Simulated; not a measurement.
# Monolayer T-MgBr2: surface electronic structure

Aim: the bands that angle-resolved photoemission would see on monolayer T-MgBr2, and the vacuum level.

Method: DFT, PBEsol, plane-wave PAW, default files, scalar-relativistic.

Report form: the programs' logs are mostly left out.

### Step 1. The starting structure

The cell holds 3 atoms: 2 Br and 1 Mg. Cell: a = 3.810 Å, b = 3.810 Å, c = 18.130 Å, α = 90.0°, β = 90.0°, γ = 120.0°. It derives from MgBr2. How the cell was made: sheets cut from a layered crystal; 1 sheet. Regions: L1, 1 atom (1 Br); L2, 1 atom (1 Mg); L3, 1 atom (1 Br). Vacuum lies along c.

### Step 2. Relaxing the atoms

Levels and vacuum steps follow bond lengths, so the atoms are relaxed first. A dispersion term is on.

File input.yaml:

```yaml
crystal:
  lattice:
    - [3.81, 0.0, 0.0]
    - [-1.905, 3.299556788, 0.0]
    - [0.0, 0.0, 18.13]
  atoms:
    - { symbol: Br, position: [0.333333333, 0.666666667, 0.586321015] }
    - { symbol: Mg, position: [0.0, 0.0, 0.5] }
    - { symbol: Br, position: [0.666666667, 0.333333333, 0.413678985] }
kpoints:
  mp_grid: { grid: [6, 6, 1] }
scf:
  occupations: { method: fermi_dirac, width: 0.02 }
  n_extra_bands: 8
hamiltonian:
  xc: pbesol
  pseudopotentials: { kind: paw }
  dispersion: d3bj
output:
  forces: true
  write_potential: true
  volumetric_format: []
relax:
  f_tol: 0.03
  max_steps: 45
  cell: { fix: [c, alpha, beta] }
```

Run with:

```
$ dft run input.yaml --threads 2 --pin off --max-ram 4096MiB --backend cpu --events-out ev --progress --plain --runs-dir out
```

The job ended after 6.1 s (2 threads of Arm Neoverse V1, shared host; peak memory 0.41 GiB; 11 s of CPU time).

Relaxation path:

| step | energy less that of the first step (eV) | largest force component (eV/Å) | pressure (GPa) | volume (Å³) |
| --- | --- | --- | --- | --- |
| 1 | 0.0000 | 0.3673 | -0.66 | 227.92 |
| 2 | -0.0033 | 0.3633 | 0.34 | 227.94 |
| 3 | -0.0264 | 0.0179 | -0.11 | 225.88 |
| 4 | -0.0272 | 0.0081 | -0.05 | 224.59 |
| 5 | -0.0274 | 0.0002 | 0.00 | 223.65 |
| 6* | -0.0273 | 0.0001 | 0.00 | 223.65 |

Relaxation steps marked * repeat the geometry before them on a plane-wave basis chosen anew for their cell, so energy and pressure can jump there.

Forces are held to the 12 operations that the run works with; a distortion that breaks them can't arise in this run.

| cell as run | before | after | change |
| --- | --- | --- | --- |
| a (Å) | 3.810 | 3.774 | -0.9 % |
| b (Å) | 3.810 | 3.774 | -0.9 % |

The atoms that moved most (Å, along periodic axes as changes of fractional coordinates times the final cell, across vacuum about the mean position):

| atom | dx | dy | dz | length |
| --- | --- | --- | --- | --- |
| Br3 | 0.000 | 0.000 | 0.051 | 0.051 |
| Br1 | 0.000 | 0.000 | -0.051 | 0.051 |

The relaxed structure:

```xyz
3
Lattice="3.7741 0.0000 0.0000 -1.8871 3.2685 0.0000 0.0000 0.0000 18.1300" Properties=species:S:1:pos:R:3
Br    0.0000    2.1790   10.5790
Mg    0.0000    0.0000    9.0650
Br    1.8871    1.0895    7.5510
```

Numbers from this step:

* free energy: -7389.9627 eV
* Fermi energy: -1.343 eV
* symmetry operations: 12
* pressure: -0.003770 GPa
* gap on the k-mesh: 4.866 eV
* ionisation potential, upper face: 7.275 eV
* upper vacuum level less the lowest empty level (Kohn–Sham affinity): 2.409 eV
* ionisation potential, lower face: 7.275 eV

The relaxation ends with a largest force component of 1.1e-4 eV/Å.

### Step 3. Bands by layer

The main run: bands along the zone's path, the projected DOS and the planar potential.

File input.yaml:

```yaml
crystal:
  lattice:
    - [3.774119482, 0.0, 0.0]
    - [-1.887059741, 3.2684833483, 0.0]
    - [0.0, 0.0, 18.13]
  atoms:
    - { symbol: Br, position: [0.3333333333, 0.6666666667, 0.5835081877] }
    - { symbol: Mg, position: [0.0, 0.0, 0.5] }
    - { symbol: Br, position: [0.6666666667, 0.3333333333, 0.4164918123] }
kpoints:
  mp_grid: { grid: [12, 12, 1] }
scf:
  occupations: { method: fermi_dirac, width: 0.02 }
  n_extra_bands: 8
hamiltonian:
  xc: pbesol
  pseudopotentials: { kind: paw }
output:
  forces: true
  write_potential: true
  volumetric_format: []
  efg: { contact_densities: true }
  dos:
    projected: true
    de: 0.05
    e_range: [-30, 12]
    method: { smearing: { sigma: 0.12, scheme: gaussian } }
  eigenstates:
    kpoints:
      - [0.33333333, 0.33333333, 0.0]
      - [0.31666667, 0.31666667, 0.0]
      - [0.3, 0.3, 0.0]
      - [0.28333333, 0.28333333, 0.0]
      - [0.26666667, 0.26666667, 0.0]
      - [0.25, 0.25, 0.0]
      # [... 40 more points ...]
      - [0.36666667, 0.26666667, 0.0]
      - [0.35, 0.3, 0.0]
    e_range: [-8.0, 6.0]
    unfold:
      supercell_matrix: [[1, 0, 0], [0, 1, 0], [0, 0, 1]]
      layers:
        axis: 3
        edges: [0.19305, 0.435259, 0.456839, 0.543161, 0.564741, 0.80695]
```

Wall time 7.3 s (2 threads); peak memory 0.49 GiB; 14 s of CPU time.

Numbers from this step:

| Quantity | Value |
| --- | --- |
| free energy | -7389.5036 eV |
| Fermi energy | -1.337 eV |
| zero of energy | valence-band maximum |
| share of occupied states in no projected shell | 0.0118 of the occupied states in the window |
| upper vacuum level less the lowest empty level (Kohn–Sham affinity) | 2.410 eV |

A(k,E), total over k along the path and E. Zero: valence-band maximum.

Ten even steps from '_' (0.01 eV⁻¹) to '@' (4.59 eV⁻¹), each cell a mean:
```
__________..::::--====++++++==------::::::--======--________
------::::::::--....--::....--::..::--::..........__..::::--
________________::::__..::::__..::....::--::......::::______
__________________..::::....::..____________::::..__________
______________________..::..________________________________
____________________________________________________________
____________________________________________________________
____________________________________________________________
____________________________________________________________
____________________________________________________________
____________________________________________________________
____________________________________________________________
________________..--==**##**==--::::..______________________
----------==**%%%%%%@@@@@@@@@@@@####******++++++++++==------
------==**++--::==++--......::==============++++++----------
::::--::::----==--______________::::::------::::--==++----::
====----------..__________________..--..____________..--====
**++==------::::::::..........::::::::------::::::::----==**
::::::::::..______......::......______..::--------------::::
______________________________________________..____________
____________________________________________________________
____________________________________________________________
```
Columns: k along the path (Å⁻¹) from 0 to 2.63; rows upwards: E (eV) from -5.25 to 7.16.

A(k,E), top over k along the path and E. Zero: valence-band maximum.

Ten even steps from '_' (0.00 eV⁻¹) to '@' (1.54 eV⁻¹), each cell a mean:
```
__________....::------======------::::::::::------::________
::::::........::....::......::..__::::..........______..::::
________________::::__..::..__..::..__..::..____......______
____________________::......::..____________......__________
______________________......________________________________
____________________________________________________________
____________________________________________________________
____________________________________________________________
____________________________________________________________
____________________________________________________________
____________________________________________________________
____________________________________________________________
________________..--==**##**==--::::..______________________
----------==**%%%%%%@@@@@@@@@@@@##********++++++++++--------
------==****--::====--......::--======--====++++==----------
::----::::::--==::______________::::::----::::::::====----::
==------::----..__________________..::..____________..----==
++==------::::::::................::::::--::::::::::::--==++
..::::::....________..........________..::::--------::::::..
____________________________________________________________
____________________________________________________________
____________________________________________________________
```
Columns: k along the path (Å⁻¹) from 0 to 2.63; rows upwards: E (eV) from -5.25 to 7.16.

A(k,E), middle over k along the path and E. Zero: valence-band maximum.

Ten even steps from '0' (0.00 eV⁻¹) to '9' (0.68 eV⁻¹), each cell a mean:
```
111123333321112344444699962011
999887662132123215743333213899
000000004302320353267632476100
000000000143234200000256410000
000000000002320000000000000000
000000000000000000000000000000
000000000000000000000000000000
000000000000000000000000000000
000000000000000000000000000000
000000000000000000000000000000
000000000000000000000000000000
000000000000000000000000000000
000000001224443211100000000000
444444677899999877666655554444
544555324531113434444577744445
123334453100000033234443467421
456544420000000002421000001554
975555676544334567665433344579
334432112345554321235555555443
000000000000000000000011100000
000000000000000000000000000000
000000000000000000000000000000
```
Columns: k along the path (Å⁻¹) from 0 to 2.63; rows upwards: E (eV) from -5.25 to 7.16.

Peaks of A(k,E) at the labelled points: for each region the eleven nearest the zero at most, each over 6 % of that point's highest, and the highest may be left out; weight and spread sum the levels within three half widths or 0.3 eV, so near peaks share levels. Peaks of the spectral function, the first 40 of 62 rows:

| point | weight on | E (eV) | A (1/eV) | weight near the peak | rms spread of levels (eV) |
| --- | --- | --- | --- | --- | --- |
| K | total | -3.03 | 3.446 | 1 | 0 |
| K | total | -2.53 | 6.526 | 2 | 0 |
| K | total | -1.91 | 3.411 | 1 | 0 |
| K | total | -0.77 | 6.365 | 2 | 0 |
| K | total | 6.41 | 3.182 | 1 | 0 |
| K | top | -3.03 | 0.985 | 0.285 | 0 |
| K | top | -2.53 | 1.902 | 0.581 | 0 |
| K | top | -1.91 | 1.22 | 0.363 | 0 |
| K | top | -0.77 | 2.002 | 0.629 | 0 |
| K | top | 6.41 | 0.717 | 0.225 | 0 |
| K | middle | -3.03 | 0.754 | 0.218 | 0 |
| K | middle | -2.53 | 1.545 | 0.478 | 0 |
| K | middle | -1.91 | 0.316 | 0.082 | 0 |
| K | middle | -0.77 | 1.294 | 0.407 | 0 |
| K | middle | 6.41 | 1.482 | 0.466 | 0 |
| Γ | total | -3.07 | 3.205 | 1 | 0 |
| Γ | total | -0.63 | 3.927 | 1 | 0 |
| Γ | total | -0.33 | 7.17 | 2 | 0 |
| Γ | total | 0.01 | 6.95 | 2 | 0 |
| Γ | total | 4.87 | 3.231 | 1 | 0 |
| Γ | total | 5.97 | 3.243 | 1 | 0 |
| Γ | total | 7.11 | 6.371 | 2 | 0.006 |
| Γ | top | -3.07 | 0.802 | 0.25 | 0 |
| Γ | top | -0.63 | 1.2 | 0.297 | 0 |
| Γ | top | -0.33 | 2.434 | 0.68 | 0 |
| Γ | top | 0.01 | 2.487 | 0.72 | 0 |
| Γ | top | 4.87 | 0.908 | 0.281 | 0 |
| Γ | top | 5.97 | 0.969 | 0.3 | 0 |
| Γ | top | 7.11 | 1.755 | 0.55 | 0.006 |
| Γ | middle | -3.07 | 1.266 | 0.397 | 0 |
| Γ | middle | -0.63 | 0.77 | 0.215 | 0 |
| Γ | middle | -0.33 | 0.912 | 0.252 | 0 |
| Γ | middle | 0.01 | 0.664 | 0.183 | 0 |
| Γ | middle | 4.87 | 0.774 | 0.241 | 0 |
| Γ | middle | 5.97 | 0.613 | 0.191 | 0 |
| Γ | middle | 7.11 | 0.285 | 0.087 | 0.006 |
| M | total | -3.53 | 3.3 | 1 | 0 |
| M | total | -2.97 | 3.311 | 1 | 0 |
| M | total | -1.33 | 3.98 | 2 | 0.1 |
| M | total | -1.15 | 4.078 | 2 | 0.1 |

The DOS has structure finer than the step of the table below, so its rows give means over 1 eV, whole bins alone (the curve runs from -15.6 to 8.82 eV). Peaks (eV: height): total -13.1: 8.93, -3.0: 4.80, -0.6: 8.85, 7.4: 5.43; Br 4p -3.0: 3.89, -1.4: 4.44, -0.6: 8.76; Br 4s -13.1: 8.78; Mg 3s -13.6: 0.340, -3.1: 0.628, 6.2: 1.45; Mg 3p* 7.4: 5.17, 7.8: 3.10, 8.1: 3.40, 8.5: 3.98.

* holds the states left over by the projection beside any projected weight of its own. Table of DOS by E, zero at the valence-band maximum; means over each step; values in states/eV/cell:

| E (eV) | total | Br 4p | Br 4s | Mg 3s | Mg 3p* |
| --- | --- | --- | --- | --- | --- |
| -15 | 0 | 0 | 0 | 0 | 0 |
| -14 | 0.455 | 0.00313 | 0.353 | 0.0985 | 8.2e-6 |
| -13 | 3.54 | 0.0183 | 3.41 | 0.110 | 9.0e-5 |
| -12 | 0 | 0 | 0 | 0 | 0 |
| -11 | 0 | 0 | 0 | 0 | 0 |
| -10 | 0 | 0 | 0 | 0 | 0 |
| -9 | 0 | 0 | 0 | 0 | 0 |
| -8 | 0 | 0 | 0 | 0 | 0 |
| -7 | 0 | 0 | 0 | 0 | 0 |
| -6 | 0 | 0 | 0 | 0 | 0 |
| -5 | 0 | 0 | 0 | 0 | 0 |
| -4 | 0.114 | 0.0886 | 0.00143 | 0.0227 | 8.0e-4 |
| -3 | 3.00 | 2.53 | 0.0879 | 0.339 | 0.0428 |
| -2 | 1.96 | 1.89 | 0.00356 | 0.0130 | 0.0531 |
| -1 | 5.00 | 4.91 | 0.00806 | 0.0141 | 0.0749 |
| 0 | 1.92 | 1.90 | 0.00128 | 0.00146 | 0.0178 |
| 1 | 0 | 0 | 0 | 0 | 0 |
| 2 | 0 | 0 | 0 | 0 | 0 |
| 3 | 0 | 0 | 0 | 0 | 0 |
| 4 | 0 | 0 | 0 | 0 | 0 |
| 5 | 0.173 | 0.0294 | 0.0199 | 0.0940 | 0.0296 |
| 6 | 1.78 | 0.330 | 0.0778 | 0.896 | 0.482 |
| 7 | 2.91 | 0.0889 | 0.0158 | 0.157 | 2.65 |
| 8 | 3.02 | 0.0549 | 0.00462 | 0.0382 | 2.92 |

This run's widths, added to any smearing of the DOS itself: Gaussian 0.6 eV, Lorentzian 0.2 eV plus 0.08 an eV of depth. The intensity by binding energy, zero at the valence-band maximum; values in % of the maximum within 13 eV:

| binding energy (eV) | 21.2 eV | 150 eV | 900 eV | 1486.7 eV | 9251.7 eV |
| --- | --- | --- | --- | --- | --- |
| -1.0 | 2.75 | 2.91 | 2.86 | 2.87 | 2.28 |
| -0.5 | 7.40 | 7.56 | 7.51 | 7.52 | 5.70 |
| 0.0 | 37.2 | 37.3 | 37.2 | 37.3 | 27.4 |
| 0.5 | 95.4 | 95.3 | 95.4 | 95.4 | 70.0 |
| 1.0 | 83.3 | 83.6 | 83.5 | 83.5 | 61.4 |
| 1.5 | 60.7 | 61.4 | 61.0 | 61.0 | 45.1 |
| 2.0 | 40.0 | 41.0 | 40.5 | 40.5 | 30.3 |
| 2.5 | 39.7 | 42.3 | 41.1 | 41.1 | 31.8 |
| 3.0 | 42.1 | 47.6 | 44.9 | 45.1 | 36.3 |
| 3.5 | 22.2 | 25.9 | 24.0 | 24.1 | 19.5 |
| 4.0 | 6.98 | 8.25 | 7.64 | 7.68 | 6.41 |
| 4.5 | 2.78 | 3.45 | 3.18 | 3.22 | 2.94 |
| 5.0 | 1.59 | 2.15 | 1.95 | 2.00 | 2.03 |
| 5.5 | 1.07 | 1.63 | 1.44 | 1.49 | 1.69 |
| 6.0 | 0.775 | 1.37 | 1.18 | 1.24 | 1.58 |
| 6.5 | 0.594 | 1.26 | 1.05 | 1.11 | 1.58 |
| 7.0 | 0.471 | 1.23 | 0.994 | 1.07 | 1.67 |
| 7.5 | 0.384 | 1.27 | 0.997 | 1.09 | 1.83 |
| 8.0 | 0.320 | 1.37 | 1.05 | 1.16 | 2.09 |
| 8.5 | 0.271 | 1.55 | 1.16 | 1.29 | 2.47 |
| 9.0 | 0.232 | 1.83 | 1.35 | 1.51 | 3.01 |
| 9.5 | 0.202 | 2.26 | 1.64 | 1.85 | 3.81 |
| 10.0 | 0.177 | 2.92 | 2.10 | 2.38 | 5.02 |
| 10.5 | 0.157 | 4.01 | 2.85 | 3.25 | 6.99 |
| 11.0 | 0.139 | 5.93 | 4.20 | 4.80 | 10.5 |
| 11.5 | - | 9.72 | 6.86 | 7.85 | 17.3 |
| 12.0 | - | 18.2 | 12.8 | 14.7 | 32.6 |
| 12.5 | - | 36.8 | 25.9 | 29.7 | 65.8 |
| 13.0 | - | 56.8 | 39.9 | 45.8 | 101 |
| 13.5 | - | 49.8 | 34.8 | 39.9 | 88.4 |
| 14.0 | - | 28.3 | 19.8 | 22.6 | 50.0 |
| 14.5 | - | 14.4 | 10.1 | 11.5 | 25.4 |
| 15.0 | - | 8.04 | 5.63 | 6.45 | 14.2 |
| 15.5 | - | 5.05 | 3.54 | 4.05 | 8.88 |

Maxima picked by a test of local sharpness, so broad peaks and shoulders can be missing; peaks within 0.45 eV of a curve's cut are left out. Valence peaks, by row:

| photon energy (eV) | binding energy (eV) | height (% of the maximum within 13 eV) | main shell | its share (%) |
| --- | --- | --- | --- | --- |
| 21.2 | 2.854 | 43.96 | Br 4p | 99.58 |
| 21.2 | 0.654 | 100 | Br 4p | 99.98 |
| 150 | 13.15 | 58.2 | Br 4s | 97.95 |
| 150 | 2.854 | 48.94 | Br 4p | 88.68 |
| 150 | 0.654 | 100 | Br 4p | 99.1 |
| 900 | 13.15 | 40.82 | Br 4s | 98.46 |
| 900 | 2.854 | 46.55 | Br 4p | 93.71 |
| 900 | 0.654 | 100 | Br 4p | 99.62 |
| 1487 | 13.15 | 46.85 | Br 4s | 98.74 |
| 1487 | 2.854 | 46.7 | Br 4p | 93.39 |
| 1487 | 0.654 | 100 | Br 4p | 99.59 |
| 9252 | 13.15 | 103.9 | Br 4s | 99.58 |
| 9252 | 2.854 | 37.3 | Br 4p | 85.25 |
| 9252 | 0.654 | 73.4 | Br 4p | 98.92 |

From the valence-band maximum. Table of planar mean, electrostatic potential by z:

| z (Å) | planar mean, electrostatic potential (eV) |
| --- | --- |
| 0 | 7.28 |
| 1 | 7.28 |
| 2 | 7.28 |
| 3 | 7.28 |
| 4 | 7.27 |
| 5 | 7.26 |
| 6 | 6.96 |
| 7 | -0.772 |
| 8 | -4.74 |
| 9 | -5.53 |
| 10 | -3.00 |
| 11 | -3.23 |
| 12 | 6.79 |
| 13 | 7.26 |
| 14 | 7.27 |
| 15 | 7.28 |
| 16 | 7.28 |
| 17 | 7.28 |

The intensity has structure finer than the step of the table below, so its rows give means over 1 eV, whole bins alone (the curve runs from -15.6 to 1.42 eV). Peaks (eV: height): Br K-beta valence -1.1: 100.0; Br K-beta valence, E along x -1.1: 98.0; Br K-beta valence, E along y -1.1: 98.0; Br K-beta valence, E along z -1.0: 104; Br L3-N1 -13.2: 99.9.

Shapes are the site's partial DOS without matrix elements, which overweights lines from ligand s bands. The intensity by emission energy less the core level's binding energy, zero at the valence-band maximum; means over each step; values in % of the unpolarised maximum:

| emission energy less the core level's binding energy (eV) | Br K-beta valence | Br K-beta valence, E along x | Br K-beta valence, E along y | Br K-beta valence, E along z | Br L3-N1 | Mg L2,3 |
| --- | --- | --- | --- | --- | --- | --- |
| -15 | 1.43 | 1.41 | 1.41 | 1.48 | 31.1 | 6.25 |
| -14 | 1.71 | 1.68 | 1.68 | 1.79 | 69.7 | 22.6 |
| -13 | 2.02 | 1.98 | 1.98 | 2.10 | 94.6 | 24.1 |
| -12 | 2.35 | 2.33 | 2.33 | 2.39 | 56.0 | 7.03 |
| -11 | 2.79 | 2.80 | 2.80 | 2.79 | 24.3 | 2.31 |
| -10 | 3.46 | 3.48 | 3.48 | 3.41 | 12.2 | 1.19 |
| -9 | 4.44 | 4.49 | 4.49 | 4.35 | 7.22 | 0.795 |
| -8 | 5.96 | 6.04 | 6.04 | 5.80 | 4.78 | 0.652 |
| -7 | 8.44 | 8.59 | 8.59 | 8.15 | 3.44 | 0.672 |
| -6 | 12.9 | 13.2 | 13.2 | 12.3 | 2.69 | 0.934 |
| -5 | 21.8 | 22.4 | 22.4 | 20.6 | 2.42 | 2.27 |
| -4 | 39.6 | 40.7 | 40.7 | 37.4 | 3.19 | 27.4 |
| -3 | 64.7 | 66.0 | 66.0 | 61.9 | 4.52 | 80.4 |
| -2 | 87.1 | 87.6 | 87.6 | 86.1 | 2.88 | 15.4 |
| -1 | 98.1 | 96.1 | 96.1 | 102 | 1.74 | 5.73 |
| 0 | 75.7 | 73.5 | 73.5 | 80.2 | 1.15 | 1.53 |

(Part 1 of 2 ends here.)

[Logs are printed without paths, hosts, clocks, repeated set-up lines and the standing remarks that a program may print on its own settings, such as how far it seeks lower states.]

[Hosts, paths, dates, database ids (printed as entryN), source tags and the programs' standing remarks are cut or masked in the printed files.]

[Maps of the electrostatic potential energy from the program leave out the sawtooth potential of an applied field or a dipole correction, so their vacuum need not be flat; work functions include it.]
